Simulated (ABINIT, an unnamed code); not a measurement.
# A GW chain in ABINIT: LiBr (P6_3mc), part 3 of 3

How does a plane-wave GW calculation on LiBr (P6_3mc) run from the first input to the gap?

ABINIT 10.8.3; LDA and many-body steps on it, plane waves. Known limits of the many-body steps: not at the basis limit; no spin-orbit coupling; coarse k mesh.

So far. Step 3 (Bands along the symmetry lines): The gap is 4.634 eV, as in the run before at this level. Step 4 (Empty states on the mesh, 3×3×2 mesh, 62 bands): On this mesh the gap is 4.634 eV.

## 5. Screening, 3×3×2 mesh, 58 bands, screening to 98 eV

The RPA dielectric matrix is built and inverted for each q.

This step: RPA screening on LDA, plane waves, norm-conserving pseudopotentials.

File run.abi:

```
acell 3*1.0 Angstrom
rprim 
  4.139870978409 -0.000000000002 0.000000000000
  -2.069935489203 3.585233435693 0.000000000000
  0.000000000000 0.000000000000 6.693291490000
ntypat 2
znucl 3 35
natom 4
typat 1 1 2 2
xred 
  0.666666666667 0.333333333333 0.876875240000
  0.333333333333 0.666666666667 0.376875240000
  0.666666666667 0.333333333333 0.498122760000
  0.333333333333 0.666666666667 0.998122760000
pp_dirpath "pseudos"
pseudos "Li.upf, Br.upf"
ecut 33
ngkpt 3 3 2
nshiftk 1
shiftk 0 0 0
kptopt 1
chksymbreak 0
istwfk *1
occopt 1
irdwfk 1
optdriver 3
nband 58
ecuteps 3.6
inclvkb 2
awtr 1
symchi 1
indata_prefix "in"
outdata_prefix "out"
tmpdata_prefix "tmp"
```

Run with:

```
OMP_NUM_THREADS=1 mpirun -n 4 abinit run.abi > log
```

Numbers of over 12 decimals in the logs are rounded to 6 here.

The program printed:

```text
.Version 10.8.3 of ABINIT. v10.8.2 released Aug 2026.

 Symmetries : space group P6_3 m c (#186); Bravais hP (primitive hexag.)
[... echo of the input left out ...]
== DATASET  1 ==================================================================
-   mpi_nproc: 4, omp_nthreads: 1 (-1 if OMP is not activated)

--- !DatasetInfo
iteration_state: {dtset: 1, }
dimensions: {natom: 4, nkpt: 6, mband: 58, nsppol: 1, nspinor: 1, nspden: 1, mpw: 6102, }
cutoff_energies: {ecut:  33.0, pawecutdg:  -1.0, }
electrons: {nelect:   2.00000000E+01, charge:   0.00000000E+00, occopt:   1.00000000E+00, tsmear:   1.00000000E-02, }

 SCREENING: Calculation of the susceptibility and dielectric matrices

 Based on a program developped by R.W. Godby, V. Olevano, G. Onida, and L. Reining.
 Incorporated in ABINIT by V. Olevano, G.-M. Rignanese, and M. Torrent.
.Using double precision arithmetic ; gwpc =  8

[... cell and pseudopotentials left out ...]
--------------------------------------------------------------------------------

 ==== K-mesh for the wavefunctions ====
 Number of points in the irreducible wedge :     6
[... list of points left out ...]
 Together with 12 symmetry operations and time-reversal symmetry
 yields    18 points in the full Brillouin Zone.

 ==== Q-mesh for the screening function ====
 Number of points in the irreducible wedge :     6
[... list of points left out ...]
 Together with 12 symmetry operations and time-reversal symmetry
 yields    18 points in the full Brillouin Zone.

 setmesh: FFT mesh size selected  =    27x   27x   48
          total number of points  =        34992

 vcoul_init : cutoff-mode = AUXILIARY_FUNCTION
 q-points for optical limit:   1
     1)      0.000010    0.000020    0.000030

- screening: taking advantage of time-reversal symmetry
- Maximum band index for partially occupied states nbvw = 10
- Remaining bands to be divided among processors   nbcw = 48
- Number of bands treated by each node ~12

 Number of electrons calculated from density =   20.0000; Expected =   20.0000
 average of density, n =  0.029832
 r_s =    2.0002
 omega_plasma =   16.6610 [eV]

 calculating chi0 at frequencies [eV] :
  1    0.000000E+00    0.000000E+00
  2    0.000000E+00    1.666097E+01

--------------------------------------------------------------------------------
  q-point number  1        q = ( 0.000000, 0.000000, 0.000000) [r.l.u.]
--------------------------------------------------------------------------------
[... chi0 elements left out ...]
 For q-point:  0.000010 0.000020 0.000030
  dielectric constant =   2.8113
  dielectric constant without local fields =   3.3626

  Average fulfillment of the sum rule on Im[epsilon] for q-point    1 :     62.45  [%]
[... wings left out ...]
  q-point number  2        q = ( 0.333333, 0.000000, 0.000000) [r.l.u.]
--------------------------------------------------------------------------------
[... chi0 elements left out ...]
  Average fulfillment of the sum rule on Im[epsilon] for q-point    2 :     70.27  [%]

 [... 4 further q-points ...]
```

Numbers from this step:

```
ε∞ with local fields, on this mesh, along the program's q direction : 2.811
the same without local fields                                       : 3.363
plasma frequency                                                    : 16.66 eV
plane waves in the screening matrix                                 : 233
```

Local fields lower ε∞ by 16 %. On a Γ-centred mesh this coarse the value itself is usually too large, while a short band sum pulls it down.

## 6. Self-energy, 3×3×2 mesh, 58 bands, screening to 98 eV

The self-energy is evaluated for the states that the input lists, and the levels follow from it, in one-shot runs by the linearised quasiparticle equation.

This step: G0W0 on LDA, plane waves, norm-conserving pseudopotentials.

Edit run.abi of step 5 so:

```diff
@@ -25,8 +25,15 @@
 irdwfk 1
-optdriver 3
+optdriver 4
 nband 58
+gwcalctyp 0
+ecutsigx 33
+symsigma 1
+nkptgw 1
+kptgw 
+  0.0000000000 0.0000000000 0.0000000000
+bdgw 
+  8 12
 ecuteps 3.6
-inclvkb 2
-awtr 1
-symchi 1
+irdscr 1
+ppmodel 1
 indata_prefix "in"
```

The program printed:

```text
.Version 10.8.3 of ABINIT. v10.8.2 released Aug 2026.

 Symmetries : space group P6_3 m c (#186); Bravais hP (primitive hexag.)
[... echo of the input left out ...]
== DATASET  1 ==================================================================
-   mpi_nproc: 4, omp_nthreads: 1 (-1 if OMP is not activated)

--- !DatasetInfo
iteration_state: {dtset: 1, }
dimensions: {natom: 4, nkpt: 6, mband: 58, nsppol: 1, nspinor: 1, nspden: 1, mpw: 6102, }
cutoff_energies: {ecut:  33.0, pawecutdg:  -1.0, }
electrons: {nelect:   2.00000000E+01, charge:   0.00000000E+00, occopt:   1.00000000E+00, tsmear:   1.00000000E-02, }

 SIGMA: Calculation of the GW corrections

 Based on a program developped by R.W. Godby, V. Olevano, G. Onida, and L. Reining.
 Incorporated in ABINIT by V. Olevano, G.-M. Rignanese, and M. Torrent.
.Using double precision arithmetic ; gwpc =  8

[... cell and pseudopotentials left out ...]
--------------------------------------------------------------------------------

 ==== K-mesh for the wavefunctions ====
 Number of points in the irreducible wedge :     6
[... list of points left out ...]
 Together with 12 symmetry operations and time-reversal symmetry
 yields    18 points in the full Brillouin Zone.

 ==== Q-mesh for screening function ====
 Number of points in the irreducible wedge :     6
[... list of points left out ...]
 Together with 12 symmetry operations and time-reversal symmetry
 yields    18 points in the full Brillouin Zone.

 vcoul_init : cutoff-mode = AUXILIARY_FUNCTION
 q-points for optical limit:   1
     1)      0.000010    0.000020    0.000030
 setmesh: FFT mesh size selected  =    36x   36x   72
          total number of points  =        93312

 Number of electrons calculated from density =   20.0000; Expected =   20.0000
 average of density, n =  0.029832
 r_s =    2.0002
 omega_plasma =   16.6610 [eV]

 === KS Band Gaps ===
  >>>> For spin  1
   Minimum direct gap =   4.6339 [eV], located at k-point      :   0.0000  0.0000  0.0000
   Fundamental gap    =   4.6339 [eV], Top of valence bands at :   0.0000  0.0000  0.0000
                                       Bottom of conduction at :   0.0000  0.0000  0.0000
 SIGMA fundamental parameters:
 PLASMON POLE MODEL  1
 number of plane-waves for SigmaX                 6039
 number of plane-waves for SigmaC and W            233
 number of plane-waves for wavefunctions          6039
 number of bands                                    58
 number of independent spin polarizations            1
 number of spinorial components                      1
 number of k-points in IBZ                           6
 number of q-points in IBZ                           6
 number of symmetry operations                      12
 number of k-points in BZ                           18
 number of q-points in BZ                           18
 number of frequencies for dSigma/dE                 9
 frequency step for dSigma/dE [eV]                0.25
 number of omega for Sigma on real axis              0
 max omega for Sigma on real axis  [eV]           0.00
 zcut for avoiding poles [eV]                     0.10

 EPSILON^-1 parameters (SCR file):
 dimension of the eps^-1 matrix on file            233
 dimension of the eps^-1 matrix used               233
 number of plane-waves for wavefunctions          6039
 number of bands                                    58
 number of q-points in IBZ                           6
 number of frequencies                               2
 number of real frequencies                          1
 number of imag frequencies                          1

 matrix elements of self-energy operator (all in [eV])

 Perturbative Calculation

--- !SelfEnergy_ee
iteration_state: {dtset: 1, }
kpoint     : [   0.000,    0.000,    0.000, ]
spin       : 1
KS_gap     :    4.634
QP_gap     :    7.005
Delta_QP_KS:    2.371
data: !SigmaeeData |
     Band     E0 <VxcDFT>   SigX SigC(E0)      Z dSigC/dE  Sig(E)    E-E0       E
        8  -1.089 -12.919 -16.584   2.276   0.816  -0.226 -14.052  -1.133  -2.222
        9  -1.089 -12.919 -16.584   2.276   0.816  -0.226 -14.052  -1.133  -2.222
       10  -1.047 -12.934 -16.521   2.239   0.816  -0.225 -14.034  -1.100  -2.148
       11   3.587  -7.533  -3.325  -2.720   0.854  -0.171  -6.262   1.270   4.857
       12   5.619  -8.015  -3.455  -2.801   0.849  -0.178  -6.522   1.493   7.112

== END DATASET(S) ==============================================================
================================================================================

 -outvars: echo values of variables after computation  --------
           etotal      0.0000000000E+00
            nband          58
             nkpt           6
          spgroup         186
 [... the other variables as echoed above ...]

 Calculation completed.
```

Hardware: 4 MPI ranks.

Numbers from this step:

```
G0W0 gap on the points computed              : 7.005 eV
starting gap on the mesh                     : 4.634 eV
k of the valence top                         : 0, 0, 0
k of the conduction bottom                   : 0, 0, 0
Z at the valence top                         : 0.816
Z at the conduction bottom                   : 0.854
least direct G0W0 gap on the computed points : 7.005 eV
```

The gap on the mesh goes from 4.63 eV to 7.01 eV, a correction of +2.37 eV.

Limits: finite bands, cutoff and mesh; no spin-orbit coupling; coarse k mesh. v1 is the top filled band, c1 the lowest empty one. The levels before and after the correction (eV, zero at the valence-band top of each column):

```csv
,conduction bottom,valence top
Kohn-Sham,4.63,0.00
G0W0,7.00,0.00
```

```csv
,level,energy (eV)
Kohn-Sham,Γ v3-v2,-0.042
Kohn-Sham,Γ v1,0.000
Kohn-Sham,Γ c1,4.634
Kohn-Sham,Γ c2,6.666
G0W0,Γ v3-v2,-0.074
G0W0,Γ v1,0.000
G0W0,Γ c1,7.005
G0W0,Γ c2,9.260
```

## 8. Outcome

```json
{
 "LDA gap": "4.63 eV, direct",
 "G0W0 gap on the mesh": "7.01 eV",
 "GW settings": "3×3×2 mesh, 58 bands, screening to 98 eV, Godby-Needs plasmon pole",
 "known limits": "not at the basis limit; no spin-orbit coupling; coarse k mesh"
}
```

What this shows: G0W0 moves the gap on the mesh from 4.63 eV to 7.01 eV (+2.37 eV), with Z of 0.82 and 0.85 at the edges. Local fields lower the RPA ε∞ on this mesh from 3.36 to 2.81; a Γ-centred mesh this coarse tends to raise both, most where the direct gap is narrow, while a short band sum lowers them. Only 1 of the mesh's irreducible points was corrected, so a valley elsewhere could overtake. Bands and cutoff are finite, so the gap is not at the basis limit. The miss can reach some tenths of an eV and take either sign; the mesh is an error of its own. In the G0W0 run levels were corrected at 1 k point alone, so a gap called «on the mesh» is the least over those, and an edge elsewhere would be missed. The 3×3×2 mesh is coarse for this cell, which bears on the long-range parts of exchange and screening. The many-body steps are scalar-relativistic: spin-orbit coupling is not in them.

[Paths, hosts, dates, memory and timing lines, banners, echoed tables and standing remarks are left out of the program output.]

[Logs are printed without paths, hosts, clocks, repeated set-up lines and the standing remarks that a program may print on its own settings, such as how far it seeks lower states.]

[Runs of the session that timed out or met a known fault of the program may be left out.]

[Hosts, paths, dates, database ids (printed as entryN), source tags and the programs' standing remarks are cut or masked in the printed files.]

[G0W0 gaps are taken among the corrected bands and points alone; a level outside them can change the order at an edge.]

[Where the unnamed code stands beside ABINIT at settings called matched, ABINIT's density can come from a denser mesh and the files from another edition; pairs whose starting gaps differed by over 0.03 eV were left out, so agreement reads better than it is.]
